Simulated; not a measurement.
# Sharvin conductance of NaTiS2 (R-3m)

Is NaTiS2 (R-3m) a good ballistic conductor along one low-index direction?

Program: an electronic-structure code. Level of theory: plane-wave DFT, LDA, PAW files; ballistic transport by layer matching (Landauer), zero bias. Results are calculated unless marked as measured.

## (1) Set-up

It takes space group R-3m (No. 166, trigonal). The conventional cell has a = 3.586 Å, b = 3.586 Å, c = 19.729 Å, α = 90.00°, β = 90.00°, γ = 120.00°. Na has 6 S at 2.80 Å nearest. Nearest to Ti lie 6 S at 2.50 Å. Nearest to S lie 3 Ti at 2.50 Å and 3 Na at 2.80 Å. Farther neighbours and most contacts between anions are not listed.

## (2) The bulk crystal

A single point of the primitive cell comes first: the pressure and the density of states show where the cell and the Fermi level stand, and the states by energy give velocity sums over the whole Fermi surface.

The input, input.yaml:

```yaml
crystal:
  lattice:
    - [1.7931047733, 1.0352495235, 6.5762893064]
    - [-1.7931047733, 1.0352495235, 6.5762893064]
    - [0.0, -2.0704990471, 6.5762893064]
  atoms:
    - { symbol: Na, position: [0.5, 0.5, 0.5] }
    - { symbol: Ti, position: [1.0, 0.0, 0.0] }
    - { symbol: S, position: [0.73757606, 0.73757606, 0.73757606] }
    - { symbol: S, position: [0.26242394, 0.26242394, 0.26242394] }
hamiltonian:
  xc: lda
scf:
  occupations: { method: methfessel_paxton, width: 0.05 }
kpoints:
  mp_grid: { grid: [13, 13, 13] }
output:
  states_by_energy: { minimum_broadening: 0.025 }
  dos: { projected: false, e_range: [-8, 6], de: 0.05 }
  forces: true
  stress: true
```

The run is started by

```
$ dft run input.yaml --threads 2 --pin off --max-ram 4096MiB --backend cpu --events-out ev --progress --plain --runs-dir out
```

Numbers of over 12 decimals in the logs are rounded to 6 here.

The log of the run:

```text
basis.fft_grid_basis auto: the FFT boxes are laid along the combinations [[1, 0, -1], [0, 1, -1], [0, 0, 1]] of the cell's own vectors, 3.586, 3.586 and 6.895 Å long. The dense box has 24×24×48 points. Along the cell's own vectors, as sized, it would have 48×48×48, 4.00 times as many. Of the 12 symmetry operations that the crystal satisfies within crystal.symmetry.tolerance (time reversal apart; of a slab, those that [...]
Engine: dft, aarch64-unknown-linux-gnu
Pseudopotentials: kind: paw
Pseudopotential: Na, paw, valence charge 9, recommended cutoff 420 eV (normal), Na.paw
Pseudopotential: Ti, paw, valence charge 12, recommended cutoff 420 eV (normal), Ti.paw
Pseudopotential: S, paw, valence charge 6, recommended cutoff 420 eV (normal), S.paw
Functional definition: SPW92
  exchange = slater_x
  correlation = pw_c
Crystal: 4 atoms, lattice volume = 73.246 Å³
Basis set: ecut = 420 eV, 1419 PW (Γ), FFT grids on a1−a3, a2−a3, a3
Bands: 21, of which v1, the nominal top of the filled ones, is band 17 counted from 1 (16 counted from 0)
Symmetry: 12 space group operations
Space group: R-3m (ITA 166), of the structure as read, at distance tolerance 4.2e-5 Å
k-points: 231 of 2197
Non-local potential: Na, projectors of the file, l = 0: 3, l = 1: 2, l = 2: 1
Non-local potential: Ti, projectors of the file, l = 0: 3, l = 1: 2, l = 2: 3, l = 3: 1
Non-local potential: S, projectors of the file, l = 0: 2, l = 1: 2, l = 2: 2
PAW form: soft (Blöchl's): semilocal exchange-correlation on the pseudo side does not see the compensation charge
PAW frozen core: Na, regenerated for the run's functional, and the local potential with it (the file was generated under x = pbe(κ = 0.804, μ = 0.219515), c = pbe(β = 0.066725))
PAW frozen core: Ti, regenerated for the run's functional, and the local potential with it (the file was generated under x = pbe(κ = 0.804, μ = 0.219515), c = pbe(β = 0.066725))
PAW frozen core: S, regenerated for the run's functional, and the local potential with it (the file was generated under x = pbe(κ = 0.804, μ = 0.219515), c = pbe(β = 0.066725))
PAW one-centre angular grid: Na, 110 points (default); XC on 64 Gauss nodes
PAW one-centre angular grid: Ti, 590 points (default); XC on 64 Gauss nodes
PAW one-centre angular grid: S, 110 points (default); XC on 64 Gauss nodes
Initial density: superposition of atomic densities (neutral atoms: chi_scale 0, normalization atom), corrected by the library's trained network
Initial wavefunctions: pseudopotential atomic-orbital guess
Functional: x = slater, c = lda
SCF iter   1: F=—  HF=-5661.679121 eV  |F-HF|=—  |Δ(HF+E_count)|=         —  Δρ=7.18e-3  dr2=3.10e-2  ethr=1.77e-3  ⟨swp⟩=5.3  Hψ=23132  notcnv=0
preconditioner: auto → Kerker (q_TF=auto, 2.389 Å⁻¹)  [metal: Δε(μ)=0.009 eV  Ē_g=7.108 eV  σ=0.050 eV  W_gap=0.14  n_scr=16 (ndim 8)  ℏωp=17.9 eV  f_vac=0.004  D(μ)=4.21/eV (n_scr^D=36)]
SCF iter   2: F=—  HF=-5661.670640 eV  |F-HF|=—  |Δ(HF+E_count)|=   8.48e-3  S|Δr|=    0.00e0  Δρ=3.75e-3  dr2=1.17e-2  ethr=9.40e-5  ⟨swp⟩=2.0  Hψ=10372  notcnv=0  defer=23
SCF iter   3: F=—  HF=-5661.667984 eV  |F-HF|=—  |Δ(HF+E_count)|=   2.66e-3  S|Δr|=    0.00e0  Δρ=1.06e-3  dr2=1.25e-3  ethr=3.54e-5  ⟨swp⟩=2.7  Hψ=6860  notcnv=0  defer=23
SCF iter   4: F=—  HF=-5661.667726 eV  |F-HF|=—  |Δ(HF+E_count)|=   2.59e-4  S|Δr|=    0.00e0  Δρ=2.59e-4  dr2=2.01e-4  ethr=3.80e-6  ⟨swp⟩=2.5  Hψ=6476  notcnv=0  defer=23
SCF iter   5: F=—  HF=-5661.667685 eV  |F-HF|=—  |Δ(HF+E_count)|=   4.05e-5  S|Δr|=    0.00e0  Δρ=1.00e-4  dr2=4.04e-5  ethr=6.08e-7  ⟨swp⟩=2.0  Hψ=6029  notcnv=0  defer=23
SCF iter   6: F=—  HF=-5661.667675 eV  |F-HF|=—  |Δ(HF+E_count)|=   1.00e-5  S|Δr|=    0.00e0  Δρ=3.60e-5  dr2=1.92e-6  ethr=1.22e-7  ⟨swp⟩=2.0  Hψ=6375  notcnv=0  defer=23
SCF iter   7: F=-5661.667675 eV  HF=-5661.667675 eV  |F-HF|=3.11e-8  |Δ(HF+E_count)|=   2.58e-7  S|Δr|=    0.00e0  Δρ=8.33e-6  dr2=7.35e-8  ethr=3.03e-10  ⟨swp⟩=3.4  Hψ=19536  notcnv=0
SCF 1 converged in 7 iterations: F = -5661.667675 eV  dr2 = 7.35e-8
  greatest PAW one-centre occupation: 0.999 electrons in one spin orbital (limit 2), on the Na atom at site 0 (counted from 0), in its partial waves of l = 0
NSCF: frozen V_eff on 8 k-points
SCF converged after 7 iterations
Stability not checked: this state was not tested for a lower state beside it, because cold or Methfessel-Paxton smearing, or corrected tetrahedra, fill the levels in a way that the test cannot read (fill_not_monotonic; see scf.lower_state_search)
Free energy (F): -5661.667675 eV
Harris-Foulkes:  -5661.667675 eV  (|F-HF|=3.11e-8)
Internal energy: -5661.667175 eV  (E = F + TS)
E sigma→0 (E₀):  -5661.667550 eV
Entropy (-TS):   -0.000500 eV (-0.125 meV/atom)
Fermi energy:    8.146909 eV
--- Per-component energies (eV) ---
  E_band       = -396.123391
  E_kinetic    = 607.647178
  E_local      = -2536.617957  (includes V_loc(G=0)·N_el)
  E_nonlocal   = 186.383184
  E_hartree    = 958.314658
  E_xc         = -328.789255
  E_vxc        = -348.670157  (∫ρ·V_xc dr)
  E_paw        = -2380.425182  (= ΣΔE_a)
  E_vpaw       = -221.487398  (= ΣTr[D̂ρ^β])
  E_aug_tail   = 0.000099  (compensation charges beyond the density's cutoff)
  E_ewald      = -2168.953134
  E_core_change = 0.773235  (= ΣΔE_core)
  E_smearing   = -0.000500  (= −TS)
  E_closure    = -0.000000  (closes the sum)
  Σ components = -5661.667675   (vs F -5661.667675, Δ=0.00e0)
--- Forces (eV/Å), atoms counted from 1 ---
  atom   1  Na     0.00000000    -0.00000000    -0.00000000
  atom   2  Ti     0.00000000     0.00000000    -0.00000000
  atom   3  S      0.00000000     0.00000000    -0.25853577
  atom   4  S      0.00000000    -0.00000000     0.25853577
  max |Σ_I F_I| component: 2.31e-18 eV/Å
--- Stress (GPa, compression-positive) ---
       -7.174196       0.000000      -0.000000
        0.000000      -7.174196      -0.000000
       -0.000000      -0.000000      -3.787882
  P = ⅓ Tr σ = -6.0454 GPa (-60.454 kbar)
--- Band table (eV; the first three rows and the last of 231) ---
  k-point 0: bands = [... 13 lower, 6.0898, 6.8179, 6.8179, 8.1068, 8.1068, 8.3845, 10.5554, 10.5554]
  k-point 1: bands = [... 13 lower, 6.1789, 6.3665, 6.6334, 8.1697, 8.2809, 8.4589, 10.3138, 10.5086]
  k-point 2: bands = [... 13 lower, 5.4575, 6.2386, 6.2762, 8.1293, 8.5922, 8.6768, 9.9920, 10.4211]
  k-point 230: bands = [... 13 lower, 5.0473, 6.3025, 6.5604, 8.1656, 8.2766, 8.8682, 10.3472, 10.6061]
```

Run time: 7.6 min. Hardware: 2 threads of Arm Neoverse V1, shared host; peak memory 1.2 GiB.

This run has no spin polarisation although its electron count is odd.

This step gave:

- free energy: -5661.6677 eV
- energy at zero smearing: -5661.6675 eV
- Fermi energy: 8.147 eV
- pressure: -6.045 GPa

The density of states has structure finer than the step of the table below, so its rows give means over 0.25 eV, whole bins alone (the curve runs from -8 to 0.9 eV). Peaks (eV: height): -4.950: 7.42, -3.800: 5.20, -3.500: 12.0, 0.050: 4.92, 0.800: 12.3.

Cut short of the highest computed levels, where the bands run out. Table of density of states by energy, zero at the Fermi level; means over each step:

```tsv
energy (eV)	density of states (states/eV a cell)
-6.25	0
-6.00	0.235
-5.75	1.32
-5.50	1.89
-5.25	2.99
-5.00	5.60
-4.75	2.13
-4.50	1.51
-4.25	2.24
-4.00	2.58
-3.75	4.12
-3.50	7.25
-3.25	3.42
-3.00	3.20
-2.75	3.43
-2.50	2.56
-2.25	1.70
-2.00	1.01
-1.75	0.550
-1.50	0.262
-1.25	0.00612
-1.00	0
-0.75	0.00718
-0.50	0.682
-0.25	1.88
0.00	3.62
0.25	2.48
0.50	2.63
0.75	6.19
```

The pressure of -6.0 GPa shows that this functional would shrink the cell, by an amount that the stiffness sets; the lattice is kept as given.

## (3) Current along the normal of (001)

The cell is set up so that its first two vectors span the (001) plane. A perfect crystal passes every channel, so the count of right-moving states at the Fermi level is the result. The mesh across the current, 28×28, is finer than the density's, because channels open and close sharply across the zone. Energies from -0.27 to 0.27 eV in steps of 0.036 eV cover the slope of the Fermi function at 300 K, so the program can form a conductance.

System of this step: NaTiS2. The structure is trigonal, space group R-3m (No. 166). The conventional cell has a = 3.586 Å, b = 3.586 Å, c = 19.729 Å, α = 90.00°, β = 90.00°, γ = 120.00°. Nearest to Ti lie 6 S at 2.50 Å. S has 3 Ti at 2.50 Å and 3 Na at 2.80 Å nearest. Nearest to Na lie 6 S at 2.80 Å. built on the (0 0 1) plane. Farther neighbours and most contacts between anions are not listed.

The input, input.yaml:

```yaml
crystal:
  lattice:
    - [3.5862095466, 0.0, 0.0]
    - [-1.7931047733, 3.1057485706, 0.0]
    - [1.7931047733, -1.0352495235, 6.5762893064]
  atoms:
    - { symbol: Ti, position: [0.0, 0.0, 0.0] }
    - { symbol: S, position: [0.26242394, 0.73757606, 0.21272818] }
    - { symbol: Na, position: [0.5, 0.5, 0.5] }
    - { symbol: S, position: [0.73757606, 0.26242394, 0.78727182] }
hamiltonian:
  xc: lda
scf:
  occupations: { method: methfessel_paxton, width: 0.05 }
kpoints:
  mp_grid: { grid: [13, 13, 6] }
output:
  transmission:
    leads: [[0, 0]]
    kmesh: [28, 28]
    e_range: [-0.27, 0.27]
    de: 0.036
```

The log of the run:

```text
Warning: crystal.symmetry: narrowed to the stabiliser of the k-point mesh — unitary ops 12 → 4; excluded 8 operations that carry a point of the 13×13×6 mesh (shift [0, 0, 0]) off the mesh (the run samples exactly the mesh kpoints.mp_grid names, as under crystal.symmetry.detect: false, and its converged state has the mesh's symmetry, not the crystal's; ε∞, the Born charges and the force constants of a linear response (`dielectric:` by the response, `phonons.method: dfpt`) are averaged over those of the crystal's operations that the state keeps within a tolerance, where `mesh_tensors`, `unaveraged_element` or `gamma_mean_max_change_ev_ang2` stands beside them; [rest of the remark cut]
[...]
Crystal: 4 atoms, lattice volume = 73.246 Å³
Basis set: ecut = 420 eV, 1419 PW (Γ)
Bands: 21, of which v1, the nominal top of the filled ones, is band 17 counted from 1 (16 counted from 0)
Symmetry: 4 space group operations
k-points: 280 of 1014
[...]
SCF iter   1: F=—  HF=-5661.679086 eV  |F-HF|=—  |Δ(HF+E_count)|=         —  Δρ=7.18e-3  dr2=3.10e-2  ethr=1.77e-3  ⟨swp⟩=5.3  Hψ=28082  notcnv=0
[...]
SCF iter   7: F=-5661.667632 eV  HF=-5661.667632 eV  |F-HF|=3.07e-8  |Δ(HF+E_count)|=   2.58e-7  S|Δr|=    0.00e0  Δρ=8.33e-6  dr2=7.31e-8  ethr=3.03e-10  ⟨swp⟩=1.6  Hψ=15196  notcnv=0
SCF 1 converged in 7 iterations: F = -5661.667632 eV  dr2 = 7.31e-8
[...]
transmission: 198 of 1899 steps passed
transmission: 387 of 1899 steps passed
[...]
transmission: 1899 of 1899 steps passed
SCF converged after 7 iterations
[...]
Free energy (F): -5661.667632 eV
[...]
Internal energy: -5661.667062 eV  (E = F + TS)
E sigma→0 (E₀):  -5661.667490 eV
Entropy (-TS):   -0.000571 eV (-0.143 meV/atom)
Fermi energy:    8.146927 eV
[...]
--- Band table (eV; the first three rows and the last of 280) ---
  k-point 0: bands = [... 13 lower, 6.0898, 6.8179, 6.8179, 8.1069, 8.1069, 8.3846, 10.5555, 10.5555]
  k-point 1: bands = [... 13 lower, 5.7063, 6.7965, 6.7966, 8.1089, 8.1090, 8.5336, 10.5802, 10.5803]
  k-point 2: bands = [... 13 lower, 4.9663, 6.7543, 6.7543, 8.1127, 8.1128, 8.7079, 10.6296, 10.6296]
  k-point 279: bands = [... 13 lower, 4.7150, 5.0619, 5.4694, 7.5365, 8.9695, 9.2296, 10.6861, 10.8720]
--- Transmission ---
  basis      : 91 plane waves across, 9 finite elements along
  points     : 211, standing for a mesh of 28 x 28
  filling    : by the input's occupations and mesh, since the crystals that have channels conduct as metals do. If one of these is a semiconductor, that mesh has misplaced its level
  energies   : 16 from -0.270000 to 0.270000 eV about the Fermi level, 0.036000 eV apart; the leads are filled to 0.000000 eV, and channels, transmission and decay are at 0.018000 eV
  crystal 0  : S2Ti1Na1, at the sites [0, 0], period 6.5763 Å: whole cells are its period
    offset         : up to 0.0000 Å between an atom of the period and one for which it stands
    filled         : 3.6 meV over the level at which it is neutral
    channels       : 2.602041e-1 a spin
    conductance    : 1.6476e14 S/m² at 300 K; may be off by some 0.0 % by where its bands' edges are placed, 15.3 % from the k-mesh, 0.3 % from the distance to neutral
    slowest decay  : 0.0482 /Å at (0.2143, 0.0714)
```

Elapsed: 4.3 min, on 2 threads; peak memory 0.57 GiB.

Numbers from this step:

```yaml
free_energy: -5661.6676 eV
cell_area: 11.14 Å²
ballistic_conductance_of_the_lead: 1.65e14 S/m²
estimated_errors_of_the_lead_s_conductance: 0, 15.3, 0.3 % (band edges, k-mesh, distance from neutral)
lead_conductance_per_cell: 0.2368 G₀
```

Per spin. The open channels, zone mean, lead by energy, zero at the Fermi level:

```tsv
energy (eV)	open channels, zone mean, lead
-0.270	0.214
-0.234	0.207
-0.198	0.207
-0.162	0.207
-0.126	0.237
-0.090	0.207
-0.054	0.222
-0.018	0.230
0.018	0.260
0.054	0.237
0.090	0.199
0.126	0.184
0.162	0.222
0.198	0.122
0.234	0.0765
0.270	0.0931
```

Open channels over k1 and k2. At -0.0180 eV from the Fermi level (the log's summary may quote the solved energy on the other side of it).

Ten even steps from '0' (0.00) to '9' (1.00), each cell a mean:
```
0000072000900000009200000920
0000009400940000009900000594
6000003900390000009300000033
1700000180090000009000000000
0079200072009000099000000000
0005555009005500595000000000
0000022779700977920000000770
7779110008800088000019977887
0006663300000000000396600000
0000004455000550005940000000
0000000029700927009900000000
0000000029700077000772200000
0000004495000000000005544400
6666669930000660006600033966
1199111100008998009977000111
0000000000297007200900772200
0000000000990000900550005950
0000000000920000270090000227
7110000001900000091009100000
0693000009900000069006900000
0049000004900000009000450000
0002700000900000009000027000
```
Columns: k1 (b1) from -0.5 to 0.464; rows upwards: k2 (b2) from -0.5 to 0.464.

K parallel (0, 0); listed up to 1.5 Å⁻¹. Table of Im kz of the slowest decaying states by energy, zero at the Fermi level:

```tsv
energy (eV)	decay 1 (Å⁻¹)	decay 2 (Å⁻¹)	decay 3 (Å⁻¹)	decay 4 (Å⁻¹)
-0.270	0.181	0.517	0.828	1.17
-0.234	0.178	0.512	0.512	0.821
-0.198	0.175	0.505	0.505	0.814
-0.162	0.171	0.492	0.492	0.806
-0.126	0.166	0.471	0.471	0.799
-0.090	0.161	0.429	0.429	0.791
-0.054	0.156	0.307	0.307	0.783
-0.018	0.149	0.382	0.383	0.775
0.018	0.141	0.716	0.716	0.767
0.054	0.132	0.752	0.752	0.759
0.090	0.122	0.750	0.775	0.776
0.126	0.109	0.741	0.792	0.792
0.162	0.0918	0.723	0.723	0.732
0.198	0.0684	0.688	0.688	0.722
0.234	0.0214	0.669	0.670	0.712
0.270	0.658	0.658	0.702	1.00
```

The program's largest error estimate for it is 15 %, from the k-mesh.

By hand: G/A = G0 N/A = 7.748×10⁻⁵ S × 0.2368 / 11.14×10⁻²⁰ m² = 0.165×10¹⁵ S/m², with N the thermal mean of the channels per spin.

## (4) Sums over the Fermi surface

This step: plane-wave DFT, LDA, PAW files; ballistic transport by layer matching (Landauer), zero bias; Drude sums at 300 K from the states by energy.

This step gave:

```
neutral level                                   : -0.003926 eV from the run's Fermi level
DOS at the Fermi level                          : 3.486 states/eV a cell
DOS at the Fermi level per atom                 : 0.8715 states/eV an atom
plasma energies                                 : 1.046, 3.837, 3.837 eV
r.m.s. Fermi speed                              : 286122 m/s
resistivity × relaxation time, principal values : 3.32e-21, 3.32e-21, 4.47e-20 Ω m s
resistivity × relaxation time                   : 4.81e-21 Ω m s
```

Conductivity over relaxation time, 300 K, Cartesian axes of the cell (S/(m s)):

```
300951000000000032768                 -1913                  -656
                -1913 300951000000000032768             705993000
                 -656             705993000  22378700000000000000
```

The density of states, thermal kernel of 300 K by energy, zero at the neutral level; read off at these points:

energy (eV), density of states, thermal kernel of 300 K (states/eV a cell) and a bar:
```
    -1.50       0.34 #
    -1.40       0.22 #
    -1.30       0.03 
    -1.20       0.00 
    -1.10       0.00 
    -1.00       0.00 
    -0.90       0.00 
    -0.80       0.00 
    -0.65       0.11 
    -0.55       0.55 ##
    -0.45       1.02 ####
    -0.35       1.57 ######
    -0.25       1.83 ######
    -0.15       2.09 #######
    -0.05       2.77 ##########
     0.00       3.49 ############
     0.05       3.82 #############
     0.15       3.48 ############
     0.25       2.42 ########
     0.35       2.66 #########
     0.45       2.51 #########
     0.55       2.58 #########
     0.65       3.66 #############
     0.80       8.55 ##############################
     0.90       5.60 ####################
     1.00       7.23 #########################
     1.10       4.96 #################
     1.20       0.35 #
     1.30       0.01 
     1.40       0.01 
     1.50       0.26 #
```

The squared plasma energy by chemical potential, zero at the neutral level:

```tsv
chemical potential (eV)	xx = yy (eV²)	zz (eV²)
-1.50	2.15	0.0271
-1.40	0.703	0.0205
-1.30	0.0520	0.00238
-1.20	0.00121	5.7e-5
-1.10	2.5e-5	0
-1.00	0	0
-0.90	0	3.4e-6
-0.80	3.8e-4	1.6e-4
-0.65	0.104	0.0449
-0.55	1.04	0.420
-0.45	3.01	1.01
-0.35	5.83	1.32
-0.25	8.82	1.33
-0.15	11.3	1.26
-0.05	13.5	1.16
0.00	14.7	1.10
0.05	15.7	0.999
0.15	12.9	0.688
0.25	8.10	0.487
0.35	7.38	0.969
0.45	7.14	1.73
0.55	7.55	2.50
0.65	7.70	2.91
0.80	5.21	2.52
0.90	3.83	2.16
1.00	4.02	2.28
1.10	1.40	1.23
1.20	0.0638	0.0706
1.30	0.00166	0.00180
1.40	0.0129	0.0116
1.50	0.337	0.290
```

The last column is rho x lambda for a spherical Fermi surface alone. Sharvin, by row:

```tsv
run	G per area (S/m²)	0.75 / (G per area) (Ω m²)
hkl001	1.65e14	4.55e-15
```

(Part 1 of 2 ends here.)

[Logs are printed without paths, hosts, clocks, repeated set-up lines and the standing remarks that a program may print on its own settings, such as how far it seeks lower states.]

[Hosts, paths, dates, database ids (printed as entryN), source tags and the programs' standing remarks are cut or masked in the printed files.]
